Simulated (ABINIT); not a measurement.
# Quasiparticle gap of BaF2 (Frankdicksonite) in ABINIT, part 3 of 3

Wanted: ground state, empty states, screening and self-energy for BaF2 (Frankdicksonite).

ABINIT 10.8.3; LDA and many-body steps on it, plane waves. Known limits of the many-body steps: not at the basis limit; no spin-orbit coupling.

So far. Step 4 (Empty states on the mesh, 4×4×4 mesh, 50 bands): On this mesh the gap is 6.433 eV. Step 5 (Screening, 4×4×4 mesh, 46 bands, screening to 87.1 eV): Local fields lower ε∞ by 10 %.

## 6. Self-energy, 4×4×4 mesh, 46 bands, screening to 87.1 eV

The self-energy is evaluated for the states that the input lists, and the levels follow from it, in one-shot runs by the linearised quasiparticle equation.

This step: G0W0 on LDA, plane waves, norm-conserving pseudopotentials.

Input file run.abi:

```
acell 3*1.0 Angstrom
rprim 
  0.000000000000 3.100050000000 3.100050000000
  3.100050000000 0.000000000000 3.100050000000
  3.100050000000 3.100050000000 0.000000000000
ntypat 2
znucl 56 9
natom 3
typat 1 2 2
xred 
  0.000000000000 0.000000000000 0.000000000000
  0.250000000000 0.250000000000 0.250000000000
  0.750000000000 0.750000000000 0.750000000000
pp_dirpath "pseudos"
pseudos "Ba.upf, F.upf"
ecut 36
ngkpt 4 4 4
nshiftk 1
shiftk 0 0 0
kptopt 1
chksymbreak 0
istwfk *1
occopt 1
irdwfk 1
optdriver 4
nband 46
gwcalctyp 0
ecutsigx 36
symsigma 1
nkptgw 2
kptgw 
  -0.2500000000 0.2500000000 0.0000000000
  0.0000000000 0.0000000000 0.0000000000
bdgw 
  11 14
  10 15
ecuteps 3.2
irdscr 1
ppmodel 1
indata_prefix "in"
outdata_prefix "out"
tmpdata_prefix "tmp"
```

Started as:

```bash
$ OMP_NUM_THREADS=1 mpirun -n 4 abinit run.abi > log
```

Numbers of over 12 decimals in the logs are rounded to 6 here.

The log of the run:

```text
.Version 10.8.3 of ABINIT. v10.8.2 released Aug 2026.

 Symmetries : space group Fm -3 m (#225); Bravais cF (face-center cubic)
[... echo of the input left out ...]
== DATASET  1 ==================================================================
-   mpi_nproc: 4, omp_nthreads: 1 (-1 if OMP is not activated)

--- !DatasetInfo
iteration_state: {dtset: 1, }
dimensions: {natom: 3, nkpt: 8, mband: 46, nsppol: 1, nspinor: 1, nspden: 1, mpw: 4184, }
cutoff_energies: {ecut:  36.0, pawecutdg:  -1.0, }
electrons: {nelect:   2.40000000E+01, charge:   0.00000000E+00, occopt:   1.00000000E+00, tsmear:   1.00000000E-02, }

 SIGMA: Calculation of the GW corrections

 Based on a program developped by R.W. Godby, V. Olevano, G. Onida, and L. Reining.
 Incorporated in ABINIT by V. Olevano, G.-M. Rignanese, and M. Torrent.
.Using double precision arithmetic ; gwpc =  8

[... cell and pseudopotentials left out ...]
--------------------------------------------------------------------------------

 ==== K-mesh for the wavefunctions ====
 Number of points in the irreducible wedge :     8
[... list of points left out ...]
 Together with 48 symmetry operations and time-reversal symmetry
 yields    64 points in the full Brillouin Zone.

 ==== Q-mesh for screening function ====
 Number of points in the irreducible wedge :     8
[... list of points left out ...]
 Together with 48 symmetry operations and time-reversal symmetry
 yields    64 points in the full Brillouin Zone.

 vcoul_init : cutoff-mode = AUXILIARY_FUNCTION
 q-points for optical limit:   1
     1)      0.000010    0.000020    0.000030
 setmesh: FFT mesh size selected  =    45x   45x   45
          total number of points  =        91125

 Number of electrons calculated from density =   24.0000; Expected =   24.0000
 average of density, n =  0.059687
 r_s =    1.5874
 omega_plasma =   23.5665 [eV]

 === KS Band Gaps ===
  >>>> For spin  1
   Minimum direct gap =   6.5262 [eV], located at k-point      :   0.0000  0.0000  0.0000
   Fundamental gap    =   6.4328 [eV], Top of valence bands at :  -0.2500  0.2500  0.0000
                                       Bottom of conduction at :   0.0000  0.0000  0.0000
 SIGMA fundamental parameters:
 PLASMON POLE MODEL  1
 number of plane-waves for SigmaX                 4111
 number of plane-waves for SigmaC and W            113
 number of plane-waves for wavefunctions          4111
 number of bands                                    46
 number of independent spin polarizations            1
 number of spinorial components                      1
 number of k-points in IBZ                           8
 number of q-points in IBZ                           8
 number of symmetry operations                      48
 number of k-points in BZ                           64
 number of q-points in BZ                           64
 number of frequencies for dSigma/dE                 9
 frequency step for dSigma/dE [eV]                0.25
 number of omega for Sigma on real axis              0
 max omega for Sigma on real axis  [eV]           0.00
 zcut for avoiding poles [eV]                     0.10

 EPSILON^-1 parameters (SCR file):
 dimension of the eps^-1 matrix on file            113
 dimension of the eps^-1 matrix used               113
 number of plane-waves for wavefunctions          4111
 number of bands                                    46
 number of q-points in IBZ                           8
 number of frequencies                               2
 number of real frequencies                          1
 number of imag frequencies                          1

 matrix elements of self-energy operator (all in [eV])

 Perturbative Calculation

--- !SelfEnergy_ee
iteration_state: {dtset: 1, }
kpoint     : [  -0.250,    0.250,    0.000, ]
spin       : 1
KS_gap     :    7.952
QP_gap     :   11.505
Delta_QP_KS:    3.553
data: !SigmaeeData |
     Band     E0 <VxcDFT>   SigX SigC(E0)      Z dSigC/dE  Sig(E)    E-E0       E
       11   0.027 -20.900 -28.314   5.088   0.798  -0.253 -22.756  -1.856  -1.830
       12   0.362 -21.879 -29.440   5.271   0.795  -0.258 -23.700  -1.820  -1.458
       13   8.314  -9.179  -4.586  -2.628   0.882  -0.134  -7.446   1.732  10.047
       14   9.478 -10.695  -5.439  -2.770   0.876  -0.142  -8.517   2.178  11.656

--- !SelfEnergy_ee
iteration_state: {dtset: 1, }
kpoint     : [   0.000,    0.000,    0.000, ]
spin       : 1
KS_gap     :    6.526
QP_gap     :    9.885
Delta_QP_KS:    3.359
data: !SigmaeeData |
     Band     E0 <VxcDFT>   SigX SigC(E0)      Z dSigC/dE  Sig(E)    E-E0       E
       10   0.269 -21.697 -29.313   5.295   0.795  -0.259 -23.541  -1.844  -1.576
       11   0.269 -21.697 -29.313   5.295   0.795  -0.259 -23.541  -1.844  -1.576
       12   0.269 -21.697 -29.313   5.295   0.795  -0.259 -23.541  -1.844  -1.576
       13   6.795  -8.260  -3.797  -2.761   0.890  -0.124  -6.745   1.515   8.310
       14   9.513 -10.139  -4.705  -2.898   0.882  -0.134  -7.902   2.237  11.750
       15   9.513 -10.139  -4.705  -2.898   0.882  -0.134  -7.902   2.237  11.750

== END DATASET(S) ==============================================================
================================================================================

 -outvars: echo values of variables after computation  --------
           etotal      0.0000000000E+00
            nband          46
             nkpt           8
          spgroup         225
 [... the other variables as echoed above ...]

 Calculation completed.
```

It took 4 s on 4 MPI ranks of Arm Neoverse V2, shared host; peak memory 0.65 GiB; 16 s of CPU time.

Numbers from this step:

- G0W0 gap on the points computed: 9.768 eV
- starting gap on the mesh: 6.433 eV
- k of the valence top: -0.25, 0.25, 0
- k of the conduction bottom: 0, 0, 0
- Z at the valence top: 0.795
- Z at the conduction bottom: 0.89
- least direct G0W0 gap on the computed points: 9.886 eV

The gap on the mesh goes from 6.43 eV to 9.77 eV, a correction of +3.34 eV.

Limits: finite bands, cutoff and mesh; no spin-orbit coupling. v1 is the top filled band, c1 the lowest empty one. Levels before and after the correction, in eV, zero at the valence-band top of each column:

|  | conduction bottom | valence top |
| --- | --- | --- |
| Kohn-Sham | 6.43 | 0.00 |
| G0W0 | 9.77 | 0.00 |

```
                       level  energy (eV)
Kohn-Sham  (-0.25 0.25 0) v2       -0.335
Kohn-Sham  (-0.25 0.25 0) v1        0.000
Kohn-Sham  (-0.25 0.25 0) c1        7.953
Kohn-Sham  (-0.25 0.25 0) c2        9.116
Kohn-Sham            Γ v3-v1       -0.093
Kohn-Sham               Γ c1        6.433
Kohn-Sham            Γ c2-c3        9.151
     G0W0  (-0.25 0.25 0) v2       -0.372
     G0W0  (-0.25 0.25 0) v1        0.000
     G0W0  (-0.25 0.25 0) c1       11.505
     G0W0  (-0.25 0.25 0) c2       13.114
     G0W0            Γ v3-v1       -0.118
     G0W0               Γ c1        9.768
     G0W0            Γ c2-c3       13.208
```

## 7. Where the time went

Times are wall times on 4 MPI ranks of Arm Neoverse V2, shared host, good to a factor of about two.

```csv
step,time,share,memory (GiB)
ground state,9.5 s,22 %,0.34
bands along the symmetry lines,13 s,30 %,0.32
empty states on the mesh,8.5 s,19 %,0.29
screening,9 s,20 %,0.69
self-energy,4 s,9 %,0.65
```

## 8. Summary of results

- LDA gap: 6.43 eV, indirect
- G0W0 gap on the mesh: 9.77 eV
- GW settings: 4×4×4 mesh, 46 bands, screening to 87.1 eV, Godby-Needs plasmon pole
- known limits: not at the basis limit; no spin-orbit coupling

In words: G0W0 moves the gap on the mesh from 6.43 eV to 9.77 eV (+3.34 eV), with Z of 0.80 and 0.89 at the edges. Local fields lower the RPA ε∞ on this mesh from 2.54 to 2.30. Only 2 of the mesh's irreducible points were corrected, so a valley elsewhere could overtake. Bands and cutoff are finite, so the gap is not at the basis limit. The miss can reach some tenths of an eV and take either sign; the mesh is an error of its own. In the G0W0 run levels were corrected at 2 k points alone, so a gap called «on the mesh» is the least over those, and an edge elsewhere would be missed. The many-body steps are scalar-relativistic: spin-orbit coupling is not in them.

[Paths, hosts, dates, memory and timing lines, banners, echoed tables and standing remarks are left out of the program output.]

[Logs are printed without paths, hosts, clocks, repeated set-up lines and the standing remarks that a program may print on its own settings, such as how far it seeks lower states.]

[Runs of the session that timed out or met a known fault of the program may be left out.]

[Hosts, paths, dates, database ids (printed as entryN), source tags and the programs' standing remarks are cut or masked in the printed files.]

[G0W0 gaps are taken among the corrected bands and points alone; a level outside them can change the order at an edge.]

[Where the unnamed code stands beside ABINIT at settings called matched, ABINIT's density can come from a denser mesh and the files from another edition; pairs whose starting gaps differed by over 0.03 eV were left out, so agreement reads better than it is.]
